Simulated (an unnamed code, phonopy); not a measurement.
# CaS (Oldhamite, Fm-3m): a volume series of phonon spectra, part 4 of 4

Which modes of CaS (Oldhamite) drive its thermal expansion?

What experiment has found for this phase:
- heat capacity C_P per formula unit 47.4 J/mol/K near room temperature (given in “High-Throughput Prediction of Finite-Temperature Properties using the Quasi-Harmonic Approximation”, 2016, arXiv:1603.06924)

unnamed code; DFT LDA, scalar-relativistic, plane waves, PAW.

So far. Step 13 (Phonons, V/V0 0.97): No mode is imaginary beyond numerical noise at the solved wavevectors. The highest zone-centre mode (no LO–TO term) moved by +6.4 % for a volume change of -3.0 %. Step 14 (Single point at a scaled cell, V/V0 1.05): The run ends at a pressure of -2.97 GPa.

The database entry behind the starting cell differs from later determinations by our own check (0.1 to 0.3 % short, probably kX units), so it need not match the best structure at ambient conditions.

### Step 15. Lattice dynamics at this volume, V/V0 1.05

Phonons at this volume give one point of F(V, T); meshes stay fixed along the series.

The input, input.yaml:

```yaml
crystal:
  lattice:
    - [0.0, 2.8274967971, 2.8274967971]
    - [2.8274967971, 0.0, 2.8274967971]
    - [2.8274967971, 2.8274967971, 0.0]
  atoms:
    - { symbol: Ca, position: [0.0, 0.0, 0.0] }
    - { symbol: S, position: [0.5, 0.5, 0.5] }
kpoints:
  mp_grid: { grid: [8, 8, 8] }
hamiltonian:
  xc: lda
scf:
  occupations: { method: fixed }
output:
  eigenvalues: true
phonons:
  method: dfpt
  dielectric: true
  rigid_motions: translations
  qmesh: [4, 4, 4]
  temperatures: { t_max: 1000, t_step: 50 }
  qpath:
    path:
      - [[0.0, 0.0, 0.0], [0.5, 0.0, 0.5], [0.625, 0.25, 0.625]]
      - [[0.375, 0.375, 0.75], [0.0, 0.0, 0.0], [0.5, 0.5, 0.5], [0.5, 0.25, 0.75], [0.5, 0.0, 0.5]]
    npoints: 10
```

The run is started by

```bash
$ dft run input.yaml --threads 4 --pin off --max-ram 16384MiB --backend cpu --events-out ev --progress --plain --runs-dir out
```

Numbers of over 12 decimals in the logs are rounded to 6 here.

Output:

```text
[...]
Crystal: 2 atoms, lattice volume = 45.210 Å³
Basis set: ecut = 420 eV, 893 PW (Γ), exchange–correlation on 54×54×54 points (8 copies of the dense FFT grid, shifted against one another)
Bands: 12, of which v1, the nominal top of the filled ones, is band 8 counted from 1 (7 counted from 0)
Symmetry: 48 space group operations
k-points: 59 of 512 (irreducible under 8 space group operations, time reversal used)
[...]
optical modes at Γ + LO–TO along q̂ = [0.0000, 1.0000, 0.0000]:
      ω (cm⁻¹)  modes    IR ((D/Å)²/amu)
        217.73      2            14.4317
        334.93      1             7.2158
  optical modes at Γ + LO–TO along q̂ = [0.0000, 0.0000, 1.0000]:
      ω (cm⁻¹)  modes    IR ((D/Å)²/amu)
        217.73      2            14.4317
        334.93      1             7.2158
--- Phonons (arbitrary-q DFPT): 8 irreducible q on the 4×4×4 mesh ---
[...]
interpolated dispersion: 63 rows × 6 modes
[...]
[key lines of the parts left out:]
SCF converged after 7 iterations
Free energy (F): -2646.679598 eV
Fermi energy:    5.961578 eV
```

Run time: 55 s. Hardware: 4 threads of Intel Xeon Platinum 8488C (Sapphire Rapids), shared host; peak memory 0.94 GiB.

No mode is imaginary beyond numerical noise at the solved wavevectors. The highest zone-centre mode (no LO–TO term) moved by -10.2 % for a volume change of +5.0 %.

### Step 16. How the modes move with volume

This step: DFT LDA, scalar-relativistic, plane waves, PAW (phonopy 4.10.0).

This step gave:

| Item | Value |
| --- | --- |
| share of modes with a negative Grüneisen parameter | 0.015 |

Mean Grüneisen, by row:

| T (K) | heat-capacity-weighted mean | root mean square |
| --- | --- | --- |
| 50 | 1.068 | 1.288 |
| 100 | 1.321 | 1.486 |
| 200 | 1.405 | 1.547 |
| 300 | 1.421 | 1.558 |
| 500 | 1.429 | 1.564 |
| 800 | 1.432 | 1.566 |

The mean mode Grueneisen parameter by wavenumber:

| wavenumber (cm⁻¹) | mean mode Grueneisen parameter |
| --- | --- |
| 6 | - |
| 18 | - |
| 29 | 0.985 |
| 41 | 0.435 |
| 53 | 0.881 |
| 65 | 0.736 |
| 76 | 0.943 |
| 88 | 0.722 |
| 100 | 0.719 |
| 112 | 0.714 |
| 123 | 0.69 |
| 135 | 0.737 |
| 147 | 0.99 |
| 158 | 1.08 |
| 170 | 1.39 |
| 182 | 0.745 |
| 194 | 0.944 |
| 206 | 1.39 |
| 217 | 1.61 |
| 229 | 1.87 |
| 241 | 1.95 |
| 252 | 2.05 |
| 264 | 1.81 |
| 276 | 1.31 |
| 288 | 1.18 |
| 299 | 1.11 |
| 311 | 1.07 |
| 323 | 1.06 |
| 335 | 1.06 |
| 346 | 1.07 |

Volume series, by row:

| V/V0 | V (Å³/atom) | pressure (GPa) | E - E0 (meV/atom) | gap (eV) | zero-point energy (meV/atom) | lowest on the path (cm⁻¹) | highest at Gamma without the LO-TO term (cm⁻¹) |
| --- | --- | --- | --- | --- | --- | --- | --- |
| 0.97 | 20.88 | 2.205 | 4.349 | 1.885 | 40.48 | 0 | 258.1 |
| 0.985 | 21.21 | 1.065 | 1.069 | 1.93 | 39.58 | 0 | 250.2 |
| 1 | 21.53 | 0.01 | 0 | 1.973 | 38.68 | 0 | 242.6 |
| 1.015 | 21.85 | -0.967 | 0.977 | 2.014 | 37.81 | 0 | 235 |
| 1.03 | 22.17 | -1.871 | 3.85 | 2.053 | 36.96 | 0 | 227.5 |
| 1.05 | 22.61 | -2.972 | 10.38 | 2.101 | 35.84 | 0 | 217.7 |

The optical frequency at Gamma without the LO-TO term, mode 4 by V/V0:

| V/V0 | optical frequency at Gamma without the LO-TO term, mode 4 (cm⁻¹) |
| --- | --- |
| 0.9700 | 258 |
| 0.9850 | 250 |
| 1.0000 | 243 |
| 1.0150 | 235 |
| 1.0300 | 228 |
| 1.0500 | 218 |

Grüneisen at points, by row:

| point | branch | frequency (cm⁻¹) | mode Grüneisen parameter |
| --- | --- | --- | --- |
| Γ | 4 | 242.5 | 2.1 |
| Γ | 6 | 353 | 1.07 |
| X | 1 | 122.2 | 0.02 |
| X | 3 | 185.1 | 0.22 |
| X | 4 | 250.3 | 2.21 |
| X | 6 | 267.1 | 2.16 |
| U | 1 | 150.1 | 0.98 |
| U | 2 | 173.4 | 0.15 |
| U | 3 | 188.5 | 0.74 |
| U | 4 | 234.9 | 2.16 |
| U | 5 | 262.6 | 1.85 |
| U | 6 | 263 | 2.19 |
| K | 1 | 150.1 | 0.98 |
| K | 2 | 173.4 | 0.15 |
| K | 3 | 188.5 | 0.74 |
| K | 4 | 234.9 | 2.16 |
| K | 5 | 262.6 | 1.85 |
| K | 6 | 263 | 2.19 |
| L | 1 | 173.3 | 2.06 |
| L | 3 | 209.1 | 1.79 |
| L | 5 | 271.7 | 1.13 |
| L | 6 | 284.5 | 1.06 |
| W | 1 | 160.8 | 0.11 |
| W | 3 | 205.9 | 1.68 |
| W | 4 | 231.6 | 1.48 |
| W | 5 | 260.4 | 2.19 |

### Step 17. Free-energy fit

This step gave:

| Property | Result |
| --- | --- |
| volume expansion coefficient at 300 K | 39.87 1e-6/K |
| isothermal bulk modulus at 300 K | 63.56 GPa |
| C_P at 300 K | 23.35 J/mol-atom/K |
| Grüneisen parameter at 300 K | 1.452 |

Table of energy (each curve on its own zero) by volume; values in meV/atom:

| volume (Å³/atom) | static | F at 0 K | F at 300 K | F at 900 K |
| --- | --- | --- | --- | --- |
| 20.883 | 4.35 | 6.61 | 9.02 | 17.3 |
| 21.206 | 1.07 | 2.42 | 3.92 | 8.98 |
| 21.529 | 0 | 0.46 | 1.03 | 2.88 |
| 21.852 | 0.98 | 0.56 | 0.17 | -1.22 |
| 22.174 | 3.85 | 2.58 | 1.21 | -3.46 |
| 22.605 | 10.4 | 8 | 5.28 | -3.82 |

Phonopy-qha, vinet fit of F(V) at each temperature; no electronic free energy. Qha vinet, by row:

| T (K) | fitted volume (Å³/atom) | alpha_V (1e-6/K) | B_T (GPa) | C_P (J/mol-atom/K) | Grueneisen |
| --- | --- | --- | --- | --- | --- |
| 100 | 21.69 | 19.67 | 66.03 | 12.74 | 1.322 |
| 150 | 21.71 | 29.5 | 65.48 | 18.18 | 1.396 |
| 200 | 21.75 | 34.76 | 64.86 | 20.92 | 1.426 |
| 250 | 21.79 | 37.84 | 64.22 | 22.43 | 1.442 |
| 300 | 21.83 | 39.87 | 63.56 | 23.35 | 1.452 |
| 350 | 21.88 | 41.35 | 62.88 | 23.96 | 1.461 |
| 400 | 21.92 | 42.54 | 62.2 | 24.4 | 1.468 |
| 450 | 21.97 | 43.55 | 61.51 | 24.74 | 1.474 |
| 500 | 22.02 | 44.46 | 60.81 | 25.02 | 1.481 |
| 550 | 22.07 | 45.32 | 60.1 | 25.25 | 1.487 |
| 600 | 22.12 | 46.13 | 59.38 | 25.45 | 1.493 |
| 650 | 22.17 | 46.94 | 58.66 | 25.64 | 1.499 |
| 700 | 22.22 | 47.73 | 57.93 | 25.82 | 1.506 |
| 750 | 22.28 | 48.53 | 57.19 | 25.98 | 1.512 |
| 800 | 22.33 | 49.35 | 56.44 | 26.15 | 1.518 |

Volume expansion coefficient, phonopy-qha, Vinet against temperature:

| temperature (K) | volume expansion coefficient, phonopy-qha, Vinet (1e-6/K) |
| --- | --- |
| 75 | 12.4 |
| 100 | 19.7 |
| 125 | 25.4 |
| 150 | 29.5 |
| 175 | 32.5 |
| 200 | 34.8 |
| 225 | 36.5 |
| 250 | 37.8 |
| 275 | 38.9 |
| 300 | 39.9 |
| 325 | 40.7 |
| 350 | 41.4 |
| 375 | 42.0 |
| 400 | 42.5 |
| 425 | 43.1 |
| 475 | 44.0 |
| 500 | 44.5 |
| 525 | 44.9 |
| 550 | 45.3 |
| 575 | 45.7 |
| 600 | 46.1 |
| 625 | 46.5 |
| 650 | 46.9 |
| 675 | 47.3 |
| 700 | 47.7 |
| 725 | 48.1 |
| 750 | 48.5 |
| 775 | 48.9 |
| 800 | 49.4 |
| 825 | 49.8 |

The fit gives a volume expansion of 39.9 × 10⁻⁶/K at 300 K.

### Step 18. Outcome

| Item | Value |
| --- | --- |
| volume expansion coefficient at 300 K | 39.87 1e-6/K |
| isothermal bulk modulus at 300 K | 63.56 GPa |
| C_P at 300 K | 23.35 J/mol-atom/K |
| Grüneisen parameter at 300 K | 1.452 |
| mean mode Grüneisen parameter at 300 K | 1.42 |

Near room temperature CaS (Oldhamite) expands by 39.9 × 10⁻⁶/K in volume by LDA, with C_P = 23.4 J/(mol K) per mole of atoms and B_T = 63.6 GPa. The table stops at 825 K because beyond it the fitted volume comes within 1 % of the largest computed cell, where the fit loses its support. C_P at room temperature is 94 % of the classical 3R an atom. A measured heat capacity per formula unit near room temperature is 47.4 J/mol/K (arXiv:1603.06924); the calculated 46.7 J/mol/K differs by -1 %. The heat-capacity-weighted Grüneisen parameter goes from 1.07 at 50 K to 1.43 at 800 K. Weighting γ by the density of states and each mode's heat capacity at 300 K, modes below 120 cm⁻¹ give about 4 % of the sum of γC that drives the expansion, those up to 240 cm⁻¹ 53 % and the rest 43 %. Among the labelled points γ is largest for branch 4 at X (250 cm⁻¹, 2.2) and smallest for branch 1 at X (122 cm⁻¹, 0.02). The PAW files were made for PBE and are used here under another functional, for which the program regenerates the frozen cores.

[Logs are printed without paths, hosts, clocks, repeated set-up lines and the standing remarks that a program may print on its own settings, such as how far it seeks lower states.]

[Hosts, paths, dates, database ids (printed as entryN), source tags and the programs' standing remarks are cut or masked in the printed files.]

[A step with changed settings may run another functional than the one named; its input shows which.]

[Of the runs on displaced cells, only some may be shown.]
